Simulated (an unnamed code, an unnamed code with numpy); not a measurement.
# Th2TeN2: band edges against volume, part 2 of 2

How does the volume move the gap of Th2TeN2?

unnamed code; DFT PBEsol, scalar-relativistic, plane waves, PAW.

So far, gap on the ground-state mesh (eV): step 2 (run at the given cell) 1.57; step 3 (curvature at the band edges) 1.57; step 6 (curvature at the band edges, V/V0 1.05) 1.65; step 9 (curvature at the band edges, V/V0 1.025) 1.61.

### Step 10. Another volume, V/V0 0.975

The cell differs from the one that the last finished run ended in (a 7.241 → 7.062 Å, b 7.241 → 7.062 Å, c 7.241 → 7.062 Å, α 147.1 → 146.6°, β 147.1 → 146.6°, γ 47.3 → 48.0°).

Contents of input.yaml:

```yaml
crystal:
  lattice:
    - [-2.0297479262, 2.0297479262, 6.4523167424]
    - [2.0297479262, -2.0297479262, 6.4523167424]
    - [2.0297479262, 2.0297479262, -6.4523167424]
  atoms:
    - { symbol: Th, position: [0.3368163338, 0.3368163338, 0.0] }
    - { symbol: Th, position: [0.6631836662, 0.6631836662, 0.0] }
    - { symbol: Te, position: [0.0, 0.0, 0.0] }
    - { symbol: "N", position: [0.25, 0.75, 0.5] }
    - { symbol: "N", position: [0.75, 0.25, 0.5] }
kpoints:
  mp_grid: { grid: [10, 10, 10] }
hamiltonian:
  xc: pbesol
scf:
  occupations: { method: gaussian, width: 0.02 }
output:
  forces: true
  stress: true
  eigenvalues: true
relax:
  adjacent_minimum: "off"
  f_tol: 0.001
  max_steps: 60
  cell: { stress_tol: 0.02, fix: [volume] }
```

Command:

```sh
$ dft run input.yaml --threads 4 --pin off --max-ram 9216MiB --backend cpu --events-out ev --progress --plain --runs-dir out
```

Wall time 35 s (4 threads of Arm Neoverse V2, shared host); peak memory 0.64 GiB; 2.2 min of CPU time.

Step by step:

| step | energy less that of the first step (eV) | largest force component (eV/Å) | pressure (GPa) | volume (Å³) |
| --- | --- | --- | --- | --- |
| 1 | 0.0000 | 0.5070 | 1.13 | 106.33 |
| 2 | 0.0652 | 1.4284 | -2.81 | 106.33 |
| 3 | -0.0090 | 0.0105 | 0.01 | 106.33 |
| 4 | -0.0090 | 0.0008 | 0.06 | 106.33 |
| 5* | -0.0090 | 0.0008 | 0.06 | 106.33 |

Relaxation steps marked * repeat the geometry before them on a plane-wave basis chosen anew for their cell, so energy and pressure can jump there. Relaxation step 2 was tried and not accepted.

The run keeps the 16 symmetry operations that it works with, so distortions that break them were not tested.

| conventional cell, symmetrised | before | after | change |
| --- | --- | --- | --- |
| a (Å) | 4.059 | 4.059 | -0.0 % |
| b (Å) | 4.059 | 4.059 | -0.0 % |
| c (Å) | 12.905 | 12.908 | +0.0 % |
| volume (Å³/atom) | 21.27 | 21.27 | -0.0 % |

The atoms that moved most (Å, as changes of fractional coordinates times the final cell):

| atom | dx | dy | dz | length |
| --- | --- | --- | --- | --- |
| Th2 | 0.000 | 0.000 | -0.018 | 0.018 |
| Th1 | 0.000 | 0.000 | 0.018 | 0.018 |

The relaxation ends with a largest force component of 8.5e-4 eV/Å.

### Step 11. Bands over the whole zone, V/V0 0.975

Contents of input.yaml:

```yaml
crystal:
  lattice:
    - [-2.0295107241, 2.0295107241, 6.4538250787]
    - [2.0295107241, -2.0295107241, 6.4538250787]
    - [2.0295107241, 2.0295107241, -6.4538250787]
  atoms:
    - { symbol: Th, position: [0.3382000354, 0.3382000354, 0.0] }
    - { symbol: Th, position: [0.6617999646, 0.6617999646, 0.0] }
    - { symbol: Te, position: [0.0, 0.0, 0.0] }
    - { symbol: "N", position: [0.25, 0.75, 0.5] }
    - { symbol: "N", position: [0.75, 0.25, 0.5] }
kpoints:
  mp_grid: { grid: [10, 10, 10] }
  band_path:
    path:
      - [[0.0, 0.0, 0.0], [0.0, 0.0, 0.5], [0.25, 0.25, 0.25], [0.0, 0.5, 0.0], [0.0, 0.0, 0.0], [0.5, 0.5, -0.5], [0.27472227, 0.72527773, -0.27472227]]
      - [[-0.27472227, 0.27472227, 0.27472227], [0.0, 0.0, 0.0]]
      - [[0.0, 0.0, 0.5], [-0.04944454, 0.04944454, 0.5]]
      - [[0.5, 0.5, -0.04944454], [0.5, 0.5, -0.5]]
    npoints: 8
hamiltonian:
  xc: pbesol
scf:
  occupations: { method: gaussian, width: 0.01 }
  n_extra_bands: 11
output:
  eigenvalues: true
  boltztrap: { nscf_kmesh: [12, 12, 12] }
checkpoint:
  read: start.run
  write: ck
  compress: false
  write_wavefunctions: false
  write_every: 100000
```

The job ended after 13 s (4 threads; peak memory 0.61 GiB; 52 s of CPU time).

Electronic bands along the path, in eV, zero at the Fermi level of the run; v1 is the highest filled band, c1 the lowest empty one:

| point | v4 | v3 | v2 | v1 | c1 | c2 | c3 | c4 |
| --- | --- | --- | --- | --- | --- | --- | --- | --- |
| Γ | -2.75 | -1.50 | -0.76 | -0.76 | 0.76 | 1.67 | 1.84 | 2.01 |
| halfway | -2.82 | -2.75 | -1.96 | -1.39 | 1.20 | 2.05 | 2.17 | 2.25 |
| X | -2.49 | -2.00 | -1.77 | -1.75 | 1.14 | 1.79 | 1.98 | 2.46 |
| halfway | -2.49 | -2.07 | -1.76 | -1.75 | 1.15 | 1.84 | 1.98 | 2.18 |
| P | -2.49 | -2.13 | -1.76 | -1.76 | 1.15 | 1.97 | 1.97 | 1.97 |
| halfway | -2.52 | -2.24 | -2.00 | -1.84 | 1.15 | 2.07 | 2.12 | 2.27 |
| N | -2.77 | -2.48 | -2.17 | -1.25 | 1.63 | 1.74 | 2.00 | 2.24 |
| halfway | -2.98 | -2.24 | -1.55 | -0.95 | 1.22 | 1.82 | 2.26 | 2.41 |
| Γ | -2.75 | -1.50 | -0.76 | -0.76 | 0.76 | 1.67 | 1.84 | 2.01 |
| halfway | -2.50 | -2.33 | -0.96 | -0.96 | 0.89 | 1.12 | 2.01 | 2.31 |
| M | -2.25 | -2.25 | -1.20 | -1.20 | 0.85 | 0.90 | 2.01 | 2.51 |
| halfway | -2.88 | -2.72 | -1.39 | -1.34 | 1.35 | 2.20 | 2.32 | 2.46 |
| S | -2.88 | -2.44 | -2.10 | -1.34 | 1.72 | 1.90 | 1.98 | 2.46 |
| jump to S0 | -2.88 | -2.44 | -2.10 | -1.34 | 1.72 | 1.90 | 1.98 | 2.46 |
| halfway | -3.15 | -1.99 | -1.73 | -0.90 | 1.25 | 1.79 | 2.20 | 2.34 |
| Γ | -2.75 | -1.50 | -0.76 | -0.76 | 0.76 | 1.67 | 1.84 | 2.01 |
| jump to X | -2.49 | -2.00 | -1.77 | -1.75 | 1.14 | 1.79 | 1.98 | 2.46 |
| halfway | -2.48 | -1.99 | -1.79 | -1.73 | 1.13 | 1.79 | 1.98 | 2.47 |
| R | -2.46 | -1.95 | -1.86 | -1.68 | 1.10 | 1.79 | 1.99 | 2.46 |
| jump to G | -2.46 | -1.95 | -1.86 | -1.68 | 1.10 | 1.79 | 1.99 | 2.46 |
| halfway | -2.25 | -1.99 | -1.65 | -1.51 | 1.50 | 2.21 | 2.26 | 2.42 |
| M | -2.25 | -2.25 | -1.20 | -1.20 | 0.85 | 0.90 | 2.01 | 2.51 |

On this path the gap is direct, 1.51 eV, with the valence top at Γ and the conduction bottom at Γ.

### Step 12. Effective masses, V/V0 0.975

input.yaml, the sections that differ from step 11:

```yaml
kpoints:
  mp_grid: { grid: [10, 10, 10] }
output:
  eigenvalues: true
  eigenstates:
    kpoints:
      - [0.0, 0.0, 0.0]
      - [-0.002584053, 0.002584053, 0.002584053]
      - [0.002584053, -0.002584053, 0.002584053]
      - [0.008217265, 0.008217265, -0.008217265]
      - [0.0, 0.0, 0.003654403]
      - [-0.003654403, 0.003654403, 0.0]
      - [0.003983282, 0.007637686, -0.003983282]
      - [-0.007637686, -0.003983282, 0.007637686]
      [... 204 more points cut here ...]
# crystal, hamiltonian, scf, checkpoint: as in step 11
```

Run time: 14 s. Hardware: 4 threads; peak memory 0.66 GiB.

Principal masses from central differences at 0.008 and 0.03 1/Å; none where several bands meet, where no mass tensor could be fitted or where the gap at the point is too small for a parabola. Band extrema:

| band | point | k1 | k2 | k3 | valleys in the zone | degeneracy | E - E_VBM (eV) | direct gap there (eV) | m1 (m_e) | m2 (m_e) | m3 (m_e) | DOS mass of one valley (m_e) | conductivity mass (m_e) | non-parabolicity (1/eV) |
| --- | --- | --- | --- | --- | --- | --- | --- | --- | --- | --- | --- | --- | --- | --- |
| conduction | Γ | 0 | 0 | 0 | 1 | 1 | 1.51 | 1.51 | 0.427 | 0.427 | 0.629 | 0.486 | 0.478 | - |
| conduction | M | -0.5 | -0.5 | -0.5 | 1 | 1 | 1.608 | 2.055 | 0.298 | 0.298 | 0.776 | 0.409 | 0.374 | - |
| conduction | (0.15,0.85,-0.5) | 0.1479 | -0.1479 | -0.5 | 4 | 1 | 1.676 | 2.402 | 0.477 | 1.06 | 2.5 | 1.08 | 0.871 | - |
| valence | Γ | 0 | 0 | 0 | 1 | 2 | 0 | 1.51 | - | - | - | - | - | - |

At V/V0 = 0.975 the gap is 1.51 eV, from Γ to Γ, against 1.61 eV (Γ to Γ) at 1.025.

### Step 13. Another volume, V/V0 0.95

The cell differs from the one that the last finished run ended in (a 7.063 → 7.001 Å, b 7.063 → 7.001 Å, c 7.063 → 7.001 Å).

Contents of input.yaml:

```yaml
crystal:
  lattice:
    - [-2.0122492285, 2.0122492285, 6.3966905542]
    - [2.0122492285, -2.0122492285, 6.3966905542]
    - [2.0122492285, 2.0122492285, -6.3966905542]
  atoms:
    - { symbol: Th, position: [0.3368163338, 0.3368163338, 0.0] }
    - { symbol: Th, position: [0.6631836662, 0.6631836662, 0.0] }
    - { symbol: Te, position: [0.0, 0.0, 0.0] }
    - { symbol: "N", position: [0.25, 0.75, 0.5] }
    - { symbol: "N", position: [0.75, 0.25, 0.5] }
kpoints:
  mp_grid: { grid: [10, 10, 10] }
hamiltonian:
  xc: pbesol
scf:
  occupations: { method: gaussian, width: 0.02 }
output:
  forces: true
  stress: true
  eigenvalues: true
  write_density: true
  write_potential: true
  elf: true
  volumetric_format: npy
relax:
  adjacent_minimum: "off"
  f_tol: 0.001
  max_steps: 60
  cell: { stress_tol: 0.02, fix: [volume] }
```

The job ended after 48 s (4 threads; peak memory 0.63 GiB).

Relaxation path:

| step | energy less that of the first step (eV) | largest force component (eV/Å) | pressure (GPa) | volume (Å³) |
| --- | --- | --- | --- | --- |
| 1 | 0.0000 | 1.0647 | 4.83 | 103.60 |
| 2 | 0.2268 | 2.6919 | -3.09 | 103.60 |
| 3 | -0.0384 | 0.0896 | 2.03 | 103.60 |
| 4 | -0.0392 | 0.0057 | 2.32 | 103.60 |
| 5 | -0.0392 | 0.0003 | 2.33 | 103.60 |
| 6* | -0.0393 | 0.0003 | 2.33 | 103.60 |

Relaxation steps marked * repeat the geometry before them on a plane-wave basis chosen anew for their cell, so energy and pressure can jump there. Relaxation step 2 was tried and not accepted.

The run keeps the 16 symmetry operations that it works with, so distortions that break them were not tested.

| conventional cell, symmetrised | before | after | change |
| --- | --- | --- | --- |
| a (Å) | 4.024 | 4.035 | +0.3 % |
| b (Å) | 4.024 | 4.035 | +0.3 % |
| c (Å) | 12.793 | 12.725 | -0.5 % |
| volume (Å³/atom) | 20.72 | 20.72 | -0.0 % |

The atoms that moved most (Å, as changes of fractional coordinates times the final cell):

| atom | dx | dy | dz | length |
| --- | --- | --- | --- | --- |
| Th2 | 0.000 | 0.000 | -0.035 | 0.035 |
| Th1 | 0.000 | 0.000 | 0.035 | 0.035 |

Final coordinates:

```xyz
5
Lattice="-2.0177 2.0177 6.3623 2.0177 -2.0177 6.3623 2.0177 2.0177 -6.3623" Properties=species:S:1:pos:R:3 pbc="T T T"
Th    0.0000    0.0000    4.3212
Th    0.0000    0.0000    8.4035
Te    0.0000    0.0000    0.0000
N     2.0177    0.0000    3.1812
N     0.0000    2.0177    3.1812
```

The relaxation ends with a largest force component of 3.2e-4 eV/Å.

### Step 14. Band mesh and path, V/V0 0.95

Contents of input.yaml:

```yaml
crystal:
  lattice:
    - [-2.0176773256, 2.0176773256, 6.3623191994]
    - [2.0176773256, -2.0176773256, 6.3623191994]
    - [2.0176773256, 2.0176773256, -6.3623191994]
  atoms:
    - { symbol: Th, position: [0.3395903079, 0.3395903079, 0.0] }
    - { symbol: Th, position: [0.6604096921, 0.6604096921, 0.0] }
    - { symbol: Te, position: [0.0, 0.0, 0.0] }
    - { symbol: "N", position: [0.25, 0.75, 0.5] }
    - { symbol: "N", position: [0.75, 0.25, 0.5] }
kpoints:
  mp_grid: { grid: [10, 10, 10] }
  band_path:
    path:
      - [[0.0, 0.0, 0.0], [0.0, 0.0, 0.5], [0.25, 0.25, 0.25], [0.0, 0.5, 0.0], [0.0, 0.0, 0.0], [0.5, 0.5, -0.5], [0.27514274, 0.72485726, -0.27514274]]
      - [[-0.27514274, 0.27514274, 0.27514274], [0.0, 0.0, 0.0]]
      - [[0.0, 0.0, 0.5], [-0.05028547, 0.05028547, 0.5]]
      - [[0.5, 0.5, -0.05028547], [0.5, 0.5, -0.5]]
    npoints: 8
hamiltonian:
  xc: pbesol
scf:
  occupations: { method: gaussian, width: 0.01 }
  n_extra_bands: 11
output:
  eigenvalues: true
  boltztrap: { nscf_kmesh: [12, 12, 12] }
checkpoint:
  read: start.run
  write: ck
  compress: false
  write_wavefunctions: false
  write_every: 100000
```

The job ended after 14 s (4 threads; peak memory 0.6 GiB; 56 s of CPU time).

### Step 15. Effective masses, V/V0 0.95

input.yaml, the sections that differ from step 14:

```yaml
kpoints:
  mp_grid: { grid: [10, 10, 10] }
output:
  eigenvalues: true
  eigenstates:
    kpoints:
      - [0.0, 0.0, 0.0]
      - [-0.002568987, 0.002568987, 0.002568987]
      - [0.002568987, -0.002568987, 0.002568987]
      - [0.008100756, 0.008100756, -0.008100756]
      - [0.0, 0.0, 0.003633096]
      - [-0.003633096, 0.003633096, 0.0]
      - [0.003911552, 0.007544648, -0.003911552]
      - [-0.007544648, -0.003911552, 0.007544648]
      [... 257 more points cut here ...]
# crystal, hamiltonian, scf, checkpoint: as in step 14
```

It took 18 s on 4 threads; peak memory 0.72 GiB; 70 s of CPU time.

At V/V0 = 0.95 the gap is 1.45 eV, from Γ to Γ, against 1.51 eV (Γ to Γ) at 0.975.

### Step 16. The series

This step: DFT PBEsol, scalar-relativistic, plane waves, PAW (unnamed code with numpy post-processing).

Series, by row:

| V/V0 | pressure (GPa) | gap (eV) | VBM | CBM | electron conductivity mass (m_e) | hole conductivity mass (m_e) |
| --- | --- | --- | --- | --- | --- | --- |
| 1.05 | -5.19 | 1.647 | Γ | Γ | 0.519 | 0.526 |
| 1.025 | -3.67 | 1.609 | Γ | Γ | 0.501 | 0.543 |
| 1 | -2.11 | 1.57 | Γ | Γ | 0.487 | 0.558 |
| 0.975 | 0.06 | 1.51 | Γ | Γ | 0.478 | 0.562 |
| 0.95 | 2.33 | 1.453 | Γ | Γ | 0.471 | 0.562 |

Table of gap by pressure:

| pressure (GPa) | gap (eV) |
| --- | --- |
| -5.19 | 1.65 |
| -3.67 | 1.61 |
| -2.11 | 1.57 |
| 0.06 | 1.51 |
| 2.33 | 1.45 |

### Step 17. Summary of results

```json
{
 "V/V0, first and last": "1.05 and 0.95",
 "pressure (GPa), first and last": "-5.19 and 2.33",
 "gap (eV), first and last": "1.647 and 1.453",
 "electron conductivity mass (m_e), first and last": "0.519 and 0.471",
 "hole conductivity mass (m_e), first and last": "0.526 and 0.562"
}
```

What this shows: A parabola through the 4 points from -3.7 to 2.3 GPa with the conduction minimum at Γ gives a gap of 1.51 eV and a slope of -26 meV/GPa at zero pressure. The gap narrows with pressure over the whole range. A real crystal may change phase within this range. Semilocal functionals usually give gaps that are too small, and light masses that are too light along with them. Spin–orbit coupling is left out, which can shift and split bands of the heavier elements. Heavy hole masses rest on level differences of a few meV, which the changing plane-wave count disturbs at this cutoff; they can be off by a quarter.

[Launcher and loader lines and one remark on files are left out of these logs.]

[Logs are printed without paths, hosts, clocks, repeated set-up lines and the standing remarks that a program may print on its own settings, such as how far it seeks lower states.]

[Hosts, paths, dates, database ids (printed as entryN), source tags and the programs' standing remarks are cut or masked in the printed files.]
